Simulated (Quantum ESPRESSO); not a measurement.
# Tuning a hybrid functional on BeS

How does the gap of BeS depend on the share of exact exchange in a hybrid functional?

Main program and level: Quantum ESPRESSO 7.5; DFT PBE, scalar-relativistic, plane waves, PseudoDojo norm-conserving pseudopotentials, table sr-pbe-0.4.1-standard, in the first sound run; inputs show where later runs differ.

The database entry behind the starting cell differs from later determinations by our own check (0.1 to 0.3 % short, probably kX units), so it need not match the best structure at ambient conditions.

## 1. Starting point

It takes space group F-43m (No. 216, cubic). The conventional cell has a = 4.850 Å, b = 4.850 Å, c = 4.850 Å, α = 90.00°, β = 90.00°, γ = 90.00°. Nearest to Be lie 4 S at 2.10 Å. S has 4 Be at 2.10 Å nearest. Farther neighbours and most contacts between anions are not listed.

## 2. Ground state

The semilocal ground state, on a finer mesh, as the point of departure.

File scf.in:

```
 &control
    calculation='scf',
    prefix='x',
    outdir='./tmp',
    pseudo_dir='./pseudo',
    tprnfor=.true.,
    tstress=.true.,
 /
 &system
    ibrav=0,
    nat=2,
    ntyp=2,
    ecutwfc=88.0,
    occupations='fixed',
    nbnd=7,
 /
 &electrons
    conv_thr=1.0d-12,
    mixing_beta=0.7,
    electron_maxstep=100,
 /
ATOMIC_SPECIES
 Be      9.0122  Be.upf
 S      32.0600  S.upf
CELL_PARAMETERS angstrom
     0.000000000    2.425000000    2.425000000
     2.425000000    0.000000000    2.425000000
     2.425000000    2.425000000    0.000000000
ATOMIC_POSITIONS crystal
 Be     0.000000000   0.000000000   0.000000000
 S      0.750000000   0.750000000   0.750000000
K_POINTS automatic
 8 8 8 0 0 0
```

Command:

```bash
$ OMP_NUM_THREADS=1 mpirun -n 4 pw.x -nk 4 -in scf.in > scf.out
```

The program printed:

```text
Program PWSCF v.7.5

     This program is part of the open-source Quantum ESPRESSO suite
     for quantum simulation of materials; please cite
         "P. Giannozzi et al., J. Phys.:Condens. Matter 21 395502 (2009);
         "P. Giannozzi et al., J. Phys.:Condens. Matter 29 465901 (2017);
         "P. Giannozzi et al., J. Chem. Phys. 152 154105 (2020);
     in publications or presentations arising from this work. More details at

     Message from routine setup:
     using ibrav=0 with symmetry is DISCOURAGED, use correct ibrav instead

     G-vector sticks info
     --------------------
     sticks:   dense  smooth     PW     G-vecs:    dense   smooth      PW
     Sum        1027    1027    301                21595    21595    3479

     Using Slab Decomposition

     bravais-lattice index     =            0
     lattice parameter (alat)  =       6.4808  a.u.
     unit-cell volume          =     192.4695 (a.u.)^3
     number of atoms/cell      =            2
     number of atomic types    =            2
     number of electrons       =        10.00
     number of Kohn-Sham states=            7
     kinetic-energy cutoff     =      88.0000  Ry
     charge density cutoff     =     352.0000  Ry
     scf convergence threshold =      1.0E-12
     mixing beta               =       0.7000
     number of iterations used =            8  plain     mixing
     Exchange-correlation= PBE
                           (   1   4   3   4   0   0   0)

     celldm(1)=   6.480755  celldm(2)=   0.000000  celldm(3)=   0.000000
     celldm(4)=   0.000000  celldm(5)=   0.000000  celldm(6)=   0.000000

     crystal axes: (cart. coord. in units of alat)
               a(1) = (   0.000000   0.707107   0.707107 )
               a(2) = (   0.707107   0.000000   0.707107 )
               a(3) = (   0.707107   0.707107   0.000000 )

     reciprocal axes: (cart. coord. in units 2 pi/alat)
               b(1) = ( -0.707107  0.707107  0.707107 )
               b(2) = (  0.707107 -0.707107  0.707107 )
               b(3) = (  0.707107  0.707107 -0.707107 )

     PseudoPot. # 1 for Be read from file:
     ./pseudo/Be.upf
     Pseudo is Norm-conserving, Zval =  4.0
     Using radial grid of 1358 points,  4 beta functions with:
                l(1) =   0
                l(2) =   0
                l(3) =   1
                l(4) =   1

     PseudoPot. # 2 for S  read from file:
     ./pseudo/S.upf
     Pseudo is Norm-conserving + core correction, Zval =  6.0
     Using radial grid of 1146 points,  6 beta functions with:
                l(1) =   0
                l(2) =   0
                l(3) =   1
                l(4) =   1
                l(5) =   2
                l(6) =   2

     atomic species   valence    mass     pseudopotential
     Be                4.00     9.01220     Be( 1.00)
     S                 6.00    32.06000     S ( 1.00)

     24 Sym. Ops. (no inversion) found

   Cartesian axes

     site n.     atom                  positions (alat units)
         1        Be     tau(   1) = (   0.0000000   0.0000000   0.0000000  )
         2        S      tau(   2) = (   1.0606602   1.0606602   1.0606602  )

     number of k points=    29
                       cart. coord. in units 2pi/alat
        k(    1) = (   0.0000000   0.0000000   0.0000000), wk =   0.0039062
        k(    2) = (   0.0883883   0.0883883  -0.0883883), wk =   0.0312500
        k(    3) = (   0.1767767   0.1767767  -0.1767767), wk =   0.0312500
        k(    4) = (   0.2651650   0.2651650  -0.2651650), wk =   0.0312500
        k(    5) = (  -0.3535534  -0.3535534   0.3535534), wk =   0.0156250
        k(    6) = (   0.1767767   0.0000000   0.0000000), wk =   0.0234375
        k(    7) = (   0.2651650   0.0883883  -0.0883883), wk =   0.0937500
        k(    8) = (   0.3535534   0.1767767  -0.1767767), wk =   0.0937500
        k(    9) = (  -0.2651650  -0.4419417   0.4419417), wk =   0.0937500
        k(   10) = (  -0.1767767  -0.3535534   0.3535534), wk =   0.0937500
        k(   11) = (  -0.0883883  -0.2651650   0.2651650), wk =   0.0937500
        k(   12) = (   0.0000000  -0.1767767   0.1767767), wk =   0.0468750
        k(   13) = (   0.3535534   0.0000000   0.0000000), wk =   0.0234375
        k(   14) = (   0.4419417   0.0883883  -0.0883883), wk =   0.0937500
        k(   15) = (  -0.1767767  -0.5303301   0.5303301), wk =   0.0937500
        k(   16) = (  -0.0883883  -0.4419417   0.4419417), wk =   0.0937500
[...]
k(   22) = (   0.3535534   0.1767767   0.0000000), wk =   0.0937500
        k(   23) = (  -0.2651650  -0.4419417   0.6187184), wk =   0.1875000
        k(   24) = (  -0.1767767  -0.3535534   0.5303301), wk =   0.0937500
        k(   25) = (  -0.1767767  -0.5303301   0.7071068), wk =   0.0937500
        k(   26) = (  -0.0883883  -0.4419417   0.6187184), wk =   0.1875000
        k(   27) = (   0.0000000  -0.3535534   0.5303301), wk =   0.0937500
        k(   28) = (  -0.7071068   0.1767767  -0.0000000), wk =   0.0468750
        k(   29) = (  -0.7071068   0.3535534   0.0000000), wk =   0.0234375

     Dense  grid:    21595 G-vectors     FFT dimensions: (  40,  40,  40)

     Initial potential from superposition of free atoms

     starting charge       9.9998, renormalised to      10.0000
     Starting wfcs are    6 randomized atomic wfcs +    1 random wfcs

     per-process dynamical memory:    18.6 Mb

     Self-consistent Calculation

     iteration #  1     ecut=    88.00 Ry     beta= 0.70
     Davidson diagonalization with overlap
     ethr =  1.00E-02,  avg # of iterations =  5.6

     Threshold (ethr) on eigenvalues was too large:
     Diagonalizing with lowered threshold

     Davidson diagonalization with overlap
     ethr =  4.38E-04,  avg # of iterations =  2.9

     total energy              =     -50.13611300 Ry
     estimated scf accuracy    <       0.04453967 Ry

     iteration #  2     ecut=    88.00 Ry     beta= 0.70
     Davidson diagonalization with overlap
     ethr =  4.45E-04,  avg # of iterations =  2.0

     total energy              =     -50.13993172 Ry
     estimated scf accuracy    <       0.00260854 Ry

     iteration #  3     ecut=    88.00 Ry     beta= 0.70
     Davidson diagonalization with overlap
     ethr =  2.61E-05,  avg # of iterations =  4.7

     total energy              =     -50.14035957 Ry
     estimated scf accuracy    <       0.00018861 Ry

     iteration #  4     ecut=    88.00 Ry     beta= 0.70
     Davidson diagonalization with overlap
     ethr =  1.89E-06,  avg # of iterations =  5.5

     total energy              =     -50.14038247 Ry
     estimated scf accuracy    <       0.00000619 Ry

     iteration #  5     ecut=    88.00 Ry     beta= 0.70
     Davidson diagonalization with overlap
     ethr =  6.19E-08,  avg # of iterations =  3.2

     total energy              =     -50.14038410 Ry
     estimated scf accuracy    <       0.00000078 Ry

     iteration #  6     ecut=    88.00 Ry     beta= 0.70
     Davidson diagonalization with overlap
     ethr =  7.83E-09,  avg # of iterations =  2.2

     total energy              =     -50.14038433 Ry
     estimated scf accuracy    <       0.00000015 Ry

     iteration #  7     ecut=    88.00 Ry     beta= 0.70
     Davidson diagonalization with overlap
     ethr =  1.53E-09,  avg # of iterations =  2.0

     total energy              =     -50.14038435 Ry
     estimated scf accuracy    <          2.9E-09 Ry

     iteration #  8     ecut=    88.00 Ry     beta= 0.70
     Davidson diagonalization with overlap
     ethr =  2.95E-11,  avg # of iterations =  3.6

     total energy              =     -50.14038435 Ry
     estimated scf accuracy    <          4.4E-10 Ry

     iteration #  9     ecut=    88.00 Ry     beta= 0.70
     Davidson diagonalization with overlap
     ethr =  4.36E-12,  avg # of iterations =  1.6

     total energy              =     -50.14038435 Ry
     estimated scf accuracy    <          8.5E-11 Ry

     iteration # 10     ecut=    88.00 Ry     beta= 0.70
     Davidson diagonalization with overlap
     ethr =  8.49E-13,  avg # of iterations =  2.0

     total energy              =     -50.14038435 Ry
     estimated scf accuracy    <          3.5E-12 Ry

     iteration # 11     ecut=    88.00 Ry     beta= 0.70
     Davidson diagonalization with overlap
     ethr =  1.00E-13,  avg # of iterations =  2.3

     End of self-consistent calculation

          k = 0.0000 0.0000 0.0000 (  2733 PWs)   bands (ev):

   -93.4188  -8.1544   5.5346   5.5346   5.5346  11.1989  11.4229

          k = 0.0884 0.0884-0.0884 (  2698 PWs)   bands (ev):

   -93.4188  -7.9774   4.3355   5.3358   5.3358  11.1390  11.5536

          k = 0.1768 0.1768-0.1768 (  2689 PWs)   bands (ev):

   -93.4188  -7.4896   2.2337   4.9390   4.9390  11.0892  12.0951

          k = 0.2652 0.2652-0.2652 (  2680 PWs)   bands (ev):

   -93.4188  -6.8700   0.4746   4.6189   4.6189  11.0364  12.1592

          k =-0.3536-0.3536 0.3536 (  2692 PWs)   bands (ev):

   -93.4188  -6.5470  -0.2470   4.5021   4.5021  11.0126  12.0835

          k = 0.1768 0.0000 0.0000 (  2701 PWs)   bands (ev):

   -93.4188  -7.9184   4.5700   4.9478   4.9478  10.7487  12.1465

          k = 0.2652 0.0884-0.0884 (  2686 PWs)   bands (ev):

   -93.4188  -7.5331   2.8942   4.4769   4.6823  10.8412  12.3990

          k = 0.3536 0.1768-0.1768 (  2685 PWs)   bands (ev):

   -93.4188  -6.9441   1.0835   4.1925   4.2212  11.0752  12.4707

          k =-0.2652-0.4419 0.4419 (  2684 PWs)   bands (ev):

   -93.4188  -6.4837   0.0129   3.8072   4.1906  11.1947  12.3518

          k =-0.1768-0.3536 0.3536 (  2680 PWs)   bands (ev):

   -93.4188  -6.5939   0.2495   3.6277   4.4608  11.4512  12.3649

          k =-0.0884-0.2652 0.2652 (  2676 PWs)   bands (ev):

   -93.4188  -7.1517   1.6293   3.7763   4.9056  11.6782  12.3254

          k = 0.0000-0.1768 0.1768 (  2705 PWs)   bands (ev):

   -93.4188  -7.6956   3.3389   4.3839   5.3051  11.5415  11.7497

          k = 0.3536 0.0000 0.0000 (  2682 PWs)   bands (ev):

   -93.4188  -7.2686   2.8017   3.9248   3.9248   9.9856  12.1348

          k = 0.4419 0.0884-0.0884 (  2691 PWs)   bands (ev):

   -93.4188  -6.7810   1.6164   3.3681   3.5866  10.0092  11.9406

          k =-0.1768-0.5303 0.5303 (  2686 PWs)   bands (ev):

   -93.4188  -6.3115   0.6439   2.6295   3.5748  10.2721  13.2920

          k =-0.0884-0.4419 0.4419 (  2678 PWs)   bands (ev):

   -93.4188  -6.2406   0.5315   2.1630   3.8877  10.7076  14.2367

          k = 0.0000-0.3536 0.3536 (  2676 PWs)   bands (ev):

[...]
k = 0.5303-0.0000 0.0000 (  2674 PWs)   bands (ev):

[...]
k =-0.0884-0.6187 0.6187 (  2680 PWs)   bands (ev):

[...]
k = 0.0000-0.5303 0.5303 (  2686 PWs)   bands (ev):

[...]
k =-0.7071 0.0000 0.0000 (  2698 PWs)   bands (ev):

[...]
k = 0.3536 0.1768 0.0000 (  2683 PWs)   bands (ev):

   -93.4188  -7.0912   2.0011   3.3928   4.4168  11.0608  12.8160

          k =-0.2652-0.4419 0.6187 (  2677 PWs)   bands (ev):

   -93.4188  -6.5461   0.8413   2.8581   3.9452  11.5300  12.3470

          k =-0.1768-0.3536 0.5303 (  2680 PWs)   bands (ev):

   -93.4188  -6.2722   0.2870   2.7637   3.6995  11.6245  12.1183

          k =-0.1768-0.5303 0.7071 (  2679 PWs)   bands (ev):

   -93.4188  -6.3495   1.0925   2.6570   3.1261  10.2694  11.8213

          k =-0.0884-0.4419 0.6187 (  2683 PWs)   bands (ev):

   -93.4188  -6.0603   0.8844   1.8973   2.9393  10.8896  13.1225

          k = 0.0000-0.3536 0.5303 (  2679 PWs)   bands (ev):

   -93.4188  -6.1564   0.9481   1.7456   3.3323  11.4840  13.1223

          k =-0.7071 0.1768-0.0000 (  2686 PWs)   bands (ev):

   -93.4188  -5.9786   0.7642   2.4100   2.5132   9.8821  11.4865

          k =-0.7071 0.3536 0.0000 (  2656 PWs)   bands (ev):

   -93.4187  -5.9509   1.2889   1.6704   2.1926  11.9960  14.3709

     highest occupied, lowest unoccupied level (ev):     5.5346    8.6483

!    total energy              =     -50.14038435 Ry
     estimated scf accuracy    <          1.4E-13 Ry

     The total energy is the sum of the following terms:
     one-electron contribution =     -16.22107334 Ry
     hartree contribution      =       7.57686300 Ry
     xc contribution           =     -11.28334622 Ry
     ewald contribution        =     -30.21282779 Ry

     convergence has been achieved in  11 iterations

     Forces acting on atoms (cartesian axes, Ry/au):

     atom    1 type  1   force =     0.00000000   -0.00000000   -0.00000000
     atom    2 type  2   force =     0.00000000   -0.00000000   -0.00000000

     Total force =     0.000000     Total SCF correction =     0.000000

     Computing stress (Cartesian axis) and pressure

          total   stress  (Ry/bohr**3)                   (kbar)     P=       16.90
   0.00011489  -0.00000000  -0.00000000           16.90       -0.00       -0.00
  -0.00000000   0.00011489  -0.00000000           -0.00       16.90       -0.00
  -0.00000000  -0.00000000   0.00011489           -0.00       -0.00       16.90

     Writing all to output data dir ./tmp/x.save/ :
     XML data file, charge density, pseudopotentials, collected wavefunctions

   JOB DONE.
```

Run time: 4.5 s. Hardware: 4 MPI ranks of Arm Neoverse V1, shared host; peak memory 0.08 GiB.

This step gave:

```yaml
free_energy: -682.1947 eV
energy_per_atom: -341.0973 eV
volume_per_atom: 14.26 Å³
pressure: 1.690 GPa
gap_on_the_ground_state_mesh: 3.114 eV
```

At this level the gap is 3.11 eV on the k-mesh of the self-consistent run, which can miss the band edges.

(Part 1 of 3 ends here.)

[Launcher and loader lines and one remark on files are left out of these logs.]

[Logs are printed without paths, hosts, clocks, repeated set-up lines and the standing remarks that a program may print on its own settings, such as how far it seeks lower states.]

[Hosts, paths, dates, database ids (printed as entryN), source tags and the programs' standing remarks are cut or masked in the printed files.]
